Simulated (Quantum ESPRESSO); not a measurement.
# GaP: band edges against volume, part 2 of 3

How do the gap and the masses of GaP follow its volume? The cell was relaxed beforehand at this level; its volume lies 1.1 % under that of the starting entry.

Quantum ESPRESSO 7.5; DFT PBEsol, scalar-relativistic, plane waves, GBRV ultrasoft pseudopotentials.

So far, gap (eV): step 4 (band edges, V/V0 = 1) 1.45; step 6 (cell volume -2.0 %) 1.41; step 8 (cell volume +2.0 %) 1.48.

### Step 10. Band edges, V/V0 = 0.96

bands.in

```
 &control
  verbosity = 'high'
    calculation='bands',
    prefix='x',
    outdir='./tmp',
    pseudo_dir='./pseudo',
 /
 &system
  nbnd = 20
    ibrav=0,
    nat=2,
    ntyp=2,
    ecutwfc=45.0,
    ecutrho=270.0,
    occupations='smearing',
    smearing='gaussian',
    degauss=0.001,
 /
 &electrons
  diago_full_acc = .true.
  diago_thr_init = 1.0d-9
    conv_thr=1.0d-10,
    mixing_beta=0.7,
    electron_maxstep=100,
 /
ATOMIC_SPECIES
 Ga     69.7230  Ga.upf
 P      30.9738  P.upf
CELL_PARAMETERS angstrom
     0.000000000    2.678181596    2.678181596
     2.678181596    0.000000000    2.678181596
     2.678181596    2.678181596    0.000000000
ATOMIC_POSITIONS crystal
 Ga     0.000000000   0.000000000   0.000000000
 P      0.750000000   0.750000000   0.750000000
K_POINTS crystal
 212
   0.000000000  0.433629313  0.433629313 1
   0.000000000  0.450679147  0.450679147 1
   0.017049834  0.433629313  0.450679147 1
   0.017049834  0.450679147  0.433629313 1
   0.012056053  0.445685366  0.457741419 1
  -0.012056053  0.445685366  0.433629313 1
   0.012056053  0.457741419  0.445685366 1
  -0.012056053  0.433629313  0.445685366 1
      [... 204 more points cut here ...]
```

Started as:

```sh
$ OMP_NUM_THREADS=1 mpirun -n 3 pw.x -nk 3 -in bands.in > bands.out
```

The log of the run:

```text
[banner, memory and clock lines left out]
Program PWSCF v.7.5

     Atomic positions and unit cell read from directory:
     ./tmp/x.save/

     Message from routine setup:
     using ibrav=0 with symmetry is DISCOURAGED, use correct ibrav instead

     G-vector sticks info

     bravais-lattice index     =            0
     lattice parameter (alat)  =       7.1574  a.u.
     unit-cell volume          =     259.2667 (a.u.)^3
     number of atoms/cell      =            2
     number of atomic types    =            2
     number of electrons       =        24.00
[...]
19.6317  20.6226  21.8948  21.8948

          k = 0.6132 0.0241 0.0000 (  1326 PWs)   bands (ev):

[...]
19.4994  20.5492  22.1480  22.2113

          k = 0.6132 0.0000 0.0241 (  1326 PWs)   bands (ev):

[...]
19.4994  20.5492  22.1480  22.2113

     [... levels at further points cut ...]
          k = 0.0104-0.0104-0.0104 (  1363 PWs)   bands (ev):

   -85.5796 -85.5796 -85.5796  -6.2492  -6.2488  -6.2488  -6.1299  -6.1299
    -4.5802   8.3109   8.3451   8.3451  10.5474  12.1578  12.1595  12.1595
    17.1716  18.0952  18.0952  20.7753

     XML data file, pseudopotentials, collected wavefunctions
```

Run time: 19 s. Hardware: 3 MPI ranks of Intel Xeon at 2.80GHz (Skylake/Cascade Lake), shared host; peak memory 0.2 GiB.

Principal masses from central differences at 0.008 and 0.03 1/Å; none where several bands meet, where no mass tensor could be fitted or where the gap at the point is too small for a parabola; 0.04 and 0.08 1/Å away from Γ, extrapolated to zero step, since the plane-wave count jumps with k. Band extrema:

```csv
band,point,k1,k2,k3,valleys in the zone,degeneracy,E - E_VBM (eV),direct gap there (eV),m1 (m_e),m2 (m_e),m3 (m_e),DOS mass of one valley (m_e),conductivity mass (m_e),non-parabolicity (1/eV)
conduction,Γ-X 0.87,0,0.4336,0.4336,6,1,1.369,4.188,0.221,0.221,1.2,0.389,0.304,-
conduction,L,0,0.5,0,4,1,1.74,2.947,0.135,0.135,1.82,0.322,0.196,-
conduction,Γ,0,0,0,1,1,2.172,2.172,0.129,0.129,0.129,0.129,0.129,-
valence,Γ,0,0,0,1,3,0,2.172,-,-,-,-,-,-
```

The gap is 1.369 eV, -78 meV against the first member of the series.

### Step 11. Cell, V/V0 = 1.04

The cell differs from the one that the last finished run ended in (a 3.788 → 3.890 Å, b 3.788 → 3.890 Å, c 3.788 → 3.890 Å).

scf.in

```
 &control
    calculation='scf',
    prefix='x',
    outdir='./tmp',
    pseudo_dir='./pseudo',
    tprnfor=.true.,
    tstress=.true.,
 /
 &system
    ibrav=0,
    nat=2,
    ntyp=2,
    ecutwfc=45.0,
    ecutrho=270.0,
    occupations='smearing',
    smearing='gaussian',
    degauss=0.001,
 /
 &electrons
    conv_thr=1.0d-10,
    mixing_beta=0.7,
    electron_maxstep=100,
 /
ATOMIC_SPECIES
 Ga     69.7230  Ga.upf
 P      30.9738  P.upf
CELL_PARAMETERS angstrom
     0.000000000    2.750599693    2.750599693
     2.750599693    0.000000000    2.750599693
     2.750599693    2.750599693    0.000000000
ATOMIC_POSITIONS crystal
 Ga     0.000000000   0.000000000   0.000000000
 P      0.750000000   0.750000000   0.750000000
K_POINTS automatic
 8 8 8 0 0 0
```

Started as:

```sh
$ OMP_NUM_THREADS=1 mpirun -n 3 pw.x -nk 3 -in scf.in > scf.out
```

The log of the run:

```text
[banner, memory and clock lines left out]
Program PWSCF v.7.5

     Message from routine setup:
     using ibrav=0 with symmetry is DISCOURAGED, use correct ibrav instead

     G-vector sticks info

     bravais-lattice index     =            0
     lattice parameter (alat)  =       7.3509  a.u.
     unit-cell volume          =     280.8722 (a.u.)^3
     number of atoms/cell      =            2
     number of atomic types    =            2
[...]
Total force =     0.000000     Total SCF correction =     0.000000

     Computing stress (Cartesian axis) and pressure

          total   stress  (Ry/bohr**3)                   (kbar)     P=      -31.09
  -0.00021135  -0.00000000  -0.00000000          -31.09       -0.00       -0.00
  -0.00000000  -0.00021135   0.00000000           -0.00      -31.09        0.00
  -0.00000000   0.00000000  -0.00021135           -0.00        0.00      -31.09

     XML data file, charge density, pseudopotentials, collected wavefunctions
[key lines of the parts left out:]
!    total energy              =    -430.53018024 Ry
the Fermi energy is     7.9435 ev
convergence has been achieved in  12 iterations
```

It took 7.2 s on 3 MPI ranks; peak memory 0.2 GiB; 21 s of CPU time.

The pressure is -3.11 GPa.

The run ends at a pressure of -3.11 GPa.

### Step 12. Band edges, V/V0 = 1.04

bands.in

```
 &control
  verbosity = 'high'
    calculation='bands',
    prefix='x',
    outdir='./tmp',
    pseudo_dir='./pseudo',
 /
 &system
  nbnd = 20
    ibrav=0,
    nat=2,
    ntyp=2,
    ecutwfc=45.0,
    ecutrho=270.0,
    occupations='smearing',
    smearing='gaussian',
    degauss=0.001,
 /
 &electrons
  diago_full_acc = .true.
  diago_thr_init = 1.0d-9
    conv_thr=1.0d-10,
    mixing_beta=0.7,
    electron_maxstep=100,
 /
ATOMIC_SPECIES
 Ga     69.7230  Ga.upf
 P      30.9738  P.upf
CELL_PARAMETERS angstrom
     0.000000000    2.750599693    2.750599693
     2.750599693    0.000000000    2.750599693
     2.750599693    2.750599693    0.000000000
ATOMIC_POSITIONS crystal
 Ga     0.000000000   0.000000000   0.000000000
 P      0.750000000   0.750000000   0.750000000
K_POINTS crystal
 212
   0.000000000  0.427417430  0.427417430 1
   0.000000000  0.444928292  0.444928292 1
   0.017510862  0.427417430  0.444928292 1
   0.017510862  0.444928292  0.427417430 1
   0.012382049  0.439799479  0.452181528 1
  -0.012382049  0.439799479  0.427417430 1
   0.012382049  0.452181528  0.439799479 1
  -0.012382049  0.427417430  0.439799479 1
      [... 204 more points cut here ...]
```

Started as:

```sh
$ OMP_NUM_THREADS=1 mpirun -n 3 pw.x -nk 3 -in bands.in > bands.out
```

The log of the run:

```text
[banner, memory and clock lines left out]
Program PWSCF v.7.5

     Atomic positions and unit cell read from directory:
     ./tmp/x.save/

     Message from routine setup:
     using ibrav=0 with symmetry is DISCOURAGED, use correct ibrav instead

     G-vector sticks info

     bravais-lattice index     =            0
     lattice parameter (alat)  =       7.3509  a.u.
     unit-cell volume          =     280.8722 (a.u.)^3
     number of atoms/cell      =            2
     number of atomic types    =            2
     number of electrons       =        24.00
[...]
17.7633  19.3492  20.4841  20.4841

          k = 0.6045 0.0248-0.0000 (  1418 PWs)   bands (ev):

[...]
17.6377  19.2615  20.6979  20.7874

          k = 0.6045-0.0000 0.0248 (  1418 PWs)   bands (ev):

[...]
17.6377  19.2615  20.6979  20.7874

     [... levels at further points cut ...]
          k = 0.0107-0.0107-0.0107 (  1441 PWs)   bands (ev):

   -86.5549 -86.5549 -86.5548  -7.1828  -7.1826  -7.1826  -7.0893  -7.0893
    -5.0415   7.2274   7.2693   7.2693   8.8230  11.1054  11.1080  11.1080
    15.7423  16.9133  16.9133  19.4545

     XML data file, pseudopotentials, collected wavefunctions
```

Elapsed: 23 s, on 3 MPI ranks; peak memory 0.2 GiB.

Principal masses from central differences at 0.008 and 0.03 1/Å; none where several bands meet, where no mass tensor could be fitted or where the gap at the point is too small for a parabola; 0.04 and 0.08 1/Å away from Γ, extrapolated to zero step, since the plane-wave count jumps with k. Band extrema:

```csv
band,point,k1,k2,k3,valleys in the zone,degeneracy,E - E_VBM (eV),direct gap there (eV),m1 (m_e),m2 (m_e),m3 (m_e),DOS mass of one valley (m_e),conductivity mass (m_e),non-parabolicity (1/eV)
conduction,Γ-X 0.85,0,0.4274,0.4274,6,1,1.514,4.042,0.228,0.228,1.04,0.378,0.308,-
conduction,L,0,0.5,0,4,1,1.499,2.587,0.13,0.13,1.78,0.31,0.188,-
conduction,Γ,0,0,0,1,1,1.516,1.516,0.0962,0.0962,0.0962,0.0962,0.0962,0.86
valence,Γ,0,0,0,1,3,0,1.516,-,-,-,-,-,-
```

The gap is 1.499 eV, +52 meV against the first member of the series.

### Step 13. Cell, V/V0 = 0.94

The cell differs from the one that the last finished run ended in (a 3.890 → 3.761 Å, b 3.890 → 3.761 Å, c 3.890 → 3.761 Å).

scf.in: that of step 11 with these lines changed.

```diff
@@ -27,5 +27,5 @@
 CELL_PARAMETERS angstrom
-     0.000000000    2.750599693    2.750599693
-     2.750599693    0.000000000    2.750599693
-     2.750599693    2.750599693    0.000000000
+     0.000000000    2.659452441    2.659452441
+     2.659452441    0.000000000    2.659452441
+     2.659452441    2.659452441    0.000000000
 ATOMIC_POSITIONS crystal
```

Started as:

```sh
$ OMP_NUM_THREADS=1 mpirun -n 3 pw.x -nk 3 -in scf.in > scf.out
```

The log of the run:

```text
[banner, memory and clock lines left out]
Program PWSCF v.7.5

     Message from routine setup:
     using ibrav=0 with symmetry is DISCOURAGED, use correct ibrav instead

     G-vector sticks info

     bravais-lattice index     =            0
     lattice parameter (alat)  =       7.1073  a.u.
     unit-cell volume          =     253.8653 (a.u.)^3
     number of atoms/cell      =            2
     number of atomic types    =            2
[...]
Total force =     0.000000     Total SCF correction =     0.000000

     Computing stress (Cartesian axis) and pressure

          total   stress  (Ry/bohr**3)                   (kbar)     P=       61.23
   0.00041623   0.00000000   0.00000000           61.23        0.00        0.00
   0.00000000   0.00041623  -0.00000000            0.00       61.23       -0.00
  -0.00000000  -0.00000000   0.00041623           -0.00       -0.00       61.23

     XML data file, charge density, pseudopotentials, collected wavefunctions
[key lines of the parts left out:]
!    total energy              =    -430.52730850 Ry
the Fermi energy is     9.1620 ev
convergence has been achieved in  12 iterations
```

Elapsed: 8.2 s, on 3 MPI ranks; peak memory 0.21 GiB; 24 s of CPU time.

The pressure is 6.12 GPa.

The run ends at a pressure of 6.12 GPa.

### Step 14. Band edges, V/V0 = 0.94

bands.in

```
 &control
  verbosity = 'high'
    calculation='bands',
    prefix='x',
    outdir='./tmp',
    pseudo_dir='./pseudo',
 /
 &system
  nbnd = 20
    ibrav=0,
    nat=2,
    ntyp=2,
    ecutwfc=45.0,
    ecutrho=270.0,
    occupations='smearing',
    smearing='gaussian',
    degauss=0.001,
 /
 &electrons
  diago_full_acc = .true.
  diago_thr_init = 1.0d-9
    conv_thr=1.0d-10,
    mixing_beta=0.7,
    electron_maxstep=100,
 /
ATOMIC_SPECIES
 Ga     69.7230  Ga.upf
 P      30.9738  P.upf
CELL_PARAMETERS angstrom
     0.000000000    2.659452441    2.659452441
     2.659452441    0.000000000    2.659452441
     2.659452441    2.659452441    0.000000000
ATOMIC_POSITIONS crystal
 Ga     0.000000000   0.000000000   0.000000000
 P      0.750000000   0.750000000   0.750000000
K_POINTS crystal
 212
   0.000000000  0.435692983  0.435692983 1
   0.000000000  0.452623583  0.452623583 1
   0.016930600  0.435692983  0.452623583 1
   0.016930600  0.452623583  0.435692983 1
   0.011971742  0.447664725  0.459636468 1
  -0.011971742  0.447664725  0.435692983 1
   0.011971742  0.459636468  0.447664725 1
  -0.011971742  0.435692983  0.447664725 1
      [... 204 more points cut here ...]
```

Started as:

```sh
$ OMP_NUM_THREADS=1 mpirun -n 3 pw.x -nk 3 -in bands.in > bands.out
```

The log of the run:

```text
[banner, memory and clock lines left out]
Program PWSCF v.7.5

     Atomic positions and unit cell read from directory:
     ./tmp/x.save/

     Message from routine setup:
     using ibrav=0 with symmetry is DISCOURAGED, use correct ibrav instead

     G-vector sticks info

     bravais-lattice index     =            0
     lattice parameter (alat)  =       7.1073  a.u.
     unit-cell volume          =     253.8653 (a.u.)^3
     number of atoms/cell      =            2
     number of atomic types    =            2
     number of electrons       =        24.00
[...]
20.1537  20.9723  22.2771  22.2771

          k = 0.6162 0.0239-0.0000 (  1289 PWs)   bands (ev):

[...]
20.0209  20.9038  22.5384  22.5957

          k = 0.6162 0.0000 0.0239 (  1289 PWs)   bands (ev):

[...]
20.0209  20.9038  22.5384  22.5957

     [... levels at further points cut ...]
          k = 0.0104-0.0104-0.0104 (  1273 PWs)   bands (ev):

   -85.3138 -85.3138 -85.3137  -5.9966  -5.9962  -5.9962  -5.8697  -5.8697
    -4.4532   8.6109   8.6439   8.6439  11.0209  12.4464  12.4479  12.4479
    17.5666  18.4198  18.4198  21.1371

     XML data file, pseudopotentials, collected wavefunctions
```

The job ended after 25 s (3 MPI ranks; peak memory 0.21 GiB; 73 s of CPU time).

Principal masses from central differences at 0.008 and 0.03 1/Å; none where several bands meet, where no mass tensor could be fitted or where the gap at the point is too small for a parabola; 0.04 and 0.08 1/Å away from Γ, extrapolated to zero step, since the plane-wave count jumps with k. Band extrema:

```csv
band,point,k1,k2,k3,valleys in the zone,degeneracy,E - E_VBM (eV),direct gap there (eV),m1 (m_e),m2 (m_e),m3 (m_e),DOS mass of one valley (m_e),conductivity mass (m_e),non-parabolicity (1/eV)
conduction,Γ-X 0.87,0,0.4357,0.4357,6,1,1.325,4.228,0.22,0.22,1.27,0.394,0.304,-
conduction,L,0,0.5,0,4,1,1.804,3.045,0.137,0.137,1.85,0.326,0.198,-
conduction,Γ,0,0,0,1,1,2.348,2.348,0.137,0.137,0.137,0.137,0.137,-
valence,Γ,0,0,0,1,3,0,2.348,-,-,-,-,-,-
```

The gap is 1.325 eV, -122 meV against the first member of the series.

### Step 15. Cell, V/V0 = 1.06

The cell differs from the one that the last finished run ended in (a 3.761 → 3.915 Å, b 3.761 → 3.915 Å, c 3.761 → 3.915 Å).

scf.in: that of step 13 with these lines changed.

```diff
@@ -27,5 +27,5 @@
 CELL_PARAMETERS angstrom
-     0.000000000    2.659452441    2.659452441
-     2.659452441    0.000000000    2.659452441
-     2.659452441    2.659452441    0.000000000
+     0.000000000    2.768119908    2.768119908
+     2.768119908    0.000000000    2.768119908
+     2.768119908    2.768119908    0.000000000
 ATOMIC_POSITIONS crystal
```

Started as:

```sh
$ OMP_NUM_THREADS=1 mpirun -n 3 pw.x -nk 3 -in scf.in > scf.out
```

The log of the run:

```text
[banner, memory and clock lines left out]
Program PWSCF v.7.5

     Message from routine setup:
     using ibrav=0 with symmetry is DISCOURAGED, use correct ibrav instead

     G-vector sticks info

     bravais-lattice index     =            0
     lattice parameter (alat)  =       7.3977  a.u.
     unit-cell volume          =     286.2736 (a.u.)^3
     number of atoms/cell      =            2
     number of atomic types    =            2
[...]
Total force =     0.000000     Total SCF correction =     0.000000

     Computing stress (Cartesian axis) and pressure

          total   stress  (Ry/bohr**3)                   (kbar)     P=      -44.36
  -0.00030155   0.00000000   0.00000000          -44.36        0.00        0.00
   0.00000000  -0.00030155   0.00000000            0.00      -44.36        0.00
   0.00000000   0.00000000  -0.00030155            0.00        0.00      -44.36

     XML data file, charge density, pseudopotentials, collected wavefunctions
[key lines of the parts left out:]
!    total energy              =    -430.52895503 Ry
the Fermi energy is     7.5742 ev
convergence has been achieved in  11 iterations
```

It took 8.6 s on 3 MPI ranks; peak memory 0.21 GiB; 25 s of CPU time.

The pressure is -4.44 GPa.

The run ends at a pressure of -4.44 GPa.

### Step 16. Band edges, V/V0 = 1.06

bands.in

```
 &control
  verbosity = 'high'
    calculation='bands',
    prefix='x',
    outdir='./tmp',
    pseudo_dir='./pseudo',
 /
 &system
  nbnd = 20
    ibrav=0,
    nat=2,
    ntyp=2,
    ecutwfc=45.0,
    ecutrho=270.0,
    occupations='smearing',
    smearing='gaussian',
    degauss=0.001,
 /
 &electrons
  diago_full_acc = .true.
  diago_thr_init = 1.0d-9
    conv_thr=1.0d-10,
    mixing_beta=0.7,
    electron_maxstep=100,
 /
ATOMIC_SPECIES
 Ga     69.7230  Ga.upf
 P      30.9738  P.upf
CELL_PARAMETERS angstrom
     0.000000000    2.768119908    2.768119908
     2.768119908    0.000000000    2.768119908
     2.768119908    2.768119908    0.000000000
ATOMIC_POSITIONS crystal
 Ga     0.000000000   0.000000000   0.000000000
 P      0.750000000   0.750000000   0.750000000
K_POINTS crystal
 212
   0.000000000  0.425019371  0.425019371 1
   0.000000000  0.442641769  0.442641769 1
   0.017622399  0.425019371  0.442641769 1
   0.017622399  0.442641769  0.425019371 1
   0.012460918  0.437480288  0.449941206 1
  -0.012460918  0.437480288  0.425019371 1
   0.012460918  0.449941206  0.437480288 1
  -0.012460918  0.425019371  0.437480288 1
      [... 204 more points cut here ...]
```

Started as:

```sh
$ OMP_NUM_THREADS=1 mpirun -n 3 pw.x -nk 3 -in bands.in > bands.out
```

The log of the run:

```text
[banner, memory and clock lines left out]
Program PWSCF v.7.5

     Atomic positions and unit cell read from directory:
     ./tmp/x.save/

     Message from routine setup:
     using ibrav=0 with symmetry is DISCOURAGED, use correct ibrav instead

     G-vector sticks info

     bravais-lattice index     =            0
     lattice parameter (alat)  =       7.3977  a.u.
     unit-cell volume          =     286.2736 (a.u.)^3
     number of atoms/cell      =            2
     number of atomic types    =            2
     number of electrons       =        24.00
[...]
17.3316  19.0523  20.1782  20.1782

          k = 0.6011 0.0249 0.0000 (  1464 PWs)   bands (ev):

[...]
17.2065  18.9611  20.3803  20.4799

          k = 0.6011 0.0000 0.0249 (  1464 PWs)   bands (ev):

[...]
17.2065  18.9611  20.3803  20.4799

     [... levels at further points cut ...]
          k = 0.0108-0.0108-0.0108 (  1459 PWs)   bands (ev):

   -86.7798 -86.7798 -86.7798  -7.3990  -7.3987  -7.3987  -7.3108  -7.3108
    -5.1466   6.9820   7.0266   7.0266   8.4306  10.8651  10.8679  10.8679
    15.4184  16.6439  16.6439  19.1527

     XML data file, pseudopotentials, collected wavefunctions
```

The job ended after 29 s (3 MPI ranks; peak memory 0.21 GiB; 84 s of CPU time).

Principal masses from central differences at 0.008 and 0.03 1/Å; none where several bands meet, where no mass tensor could be fitted or where the gap at the point is too small for a parabola; 0.04 and 0.08 1/Å away from Γ, extrapolated to zero step, since the plane-wave count jumps with k. Band extrema:

```csv
band,point,k1,k2,k3,valleys in the zone,degeneracy,E - E_VBM (eV),direct gap there (eV),m1 (m_e),m2 (m_e),m3 (m_e),DOS mass of one valley (m_e),conductivity mass (m_e),non-parabolicity (1/eV)
conduction,Γ-X 0.85,0,0.425,0.425,6,1,1.544,4.003,0.229,0.229,1.02,0.376,0.309,-
conduction,L,0,0.5,0,4,1,1.442,2.503,0.128,0.128,1.77,0.308,0.186,-
conduction,Γ,0,0,0,1,1,1.363,1.363,0.088,0.088,0.088,0.088,0.088,0.91
valence,Γ,0,0,0,1,3,0,1.363,-,-,-,-,-,-
```

The gap is 1.363 eV, -84 meV against the first member of the series.

(Continued in part 3 of 3.)

[Launcher and loader lines and one remark on files are left out of these logs.]

[Logs are printed without paths, hosts, clocks, repeated set-up lines and the standing remarks that a program may print on its own settings, such as how far it seeks lower states.]

[Hosts, paths, dates, database ids (printed as entryN), source tags and the programs' standing remarks are cut or masked in the printed files.]
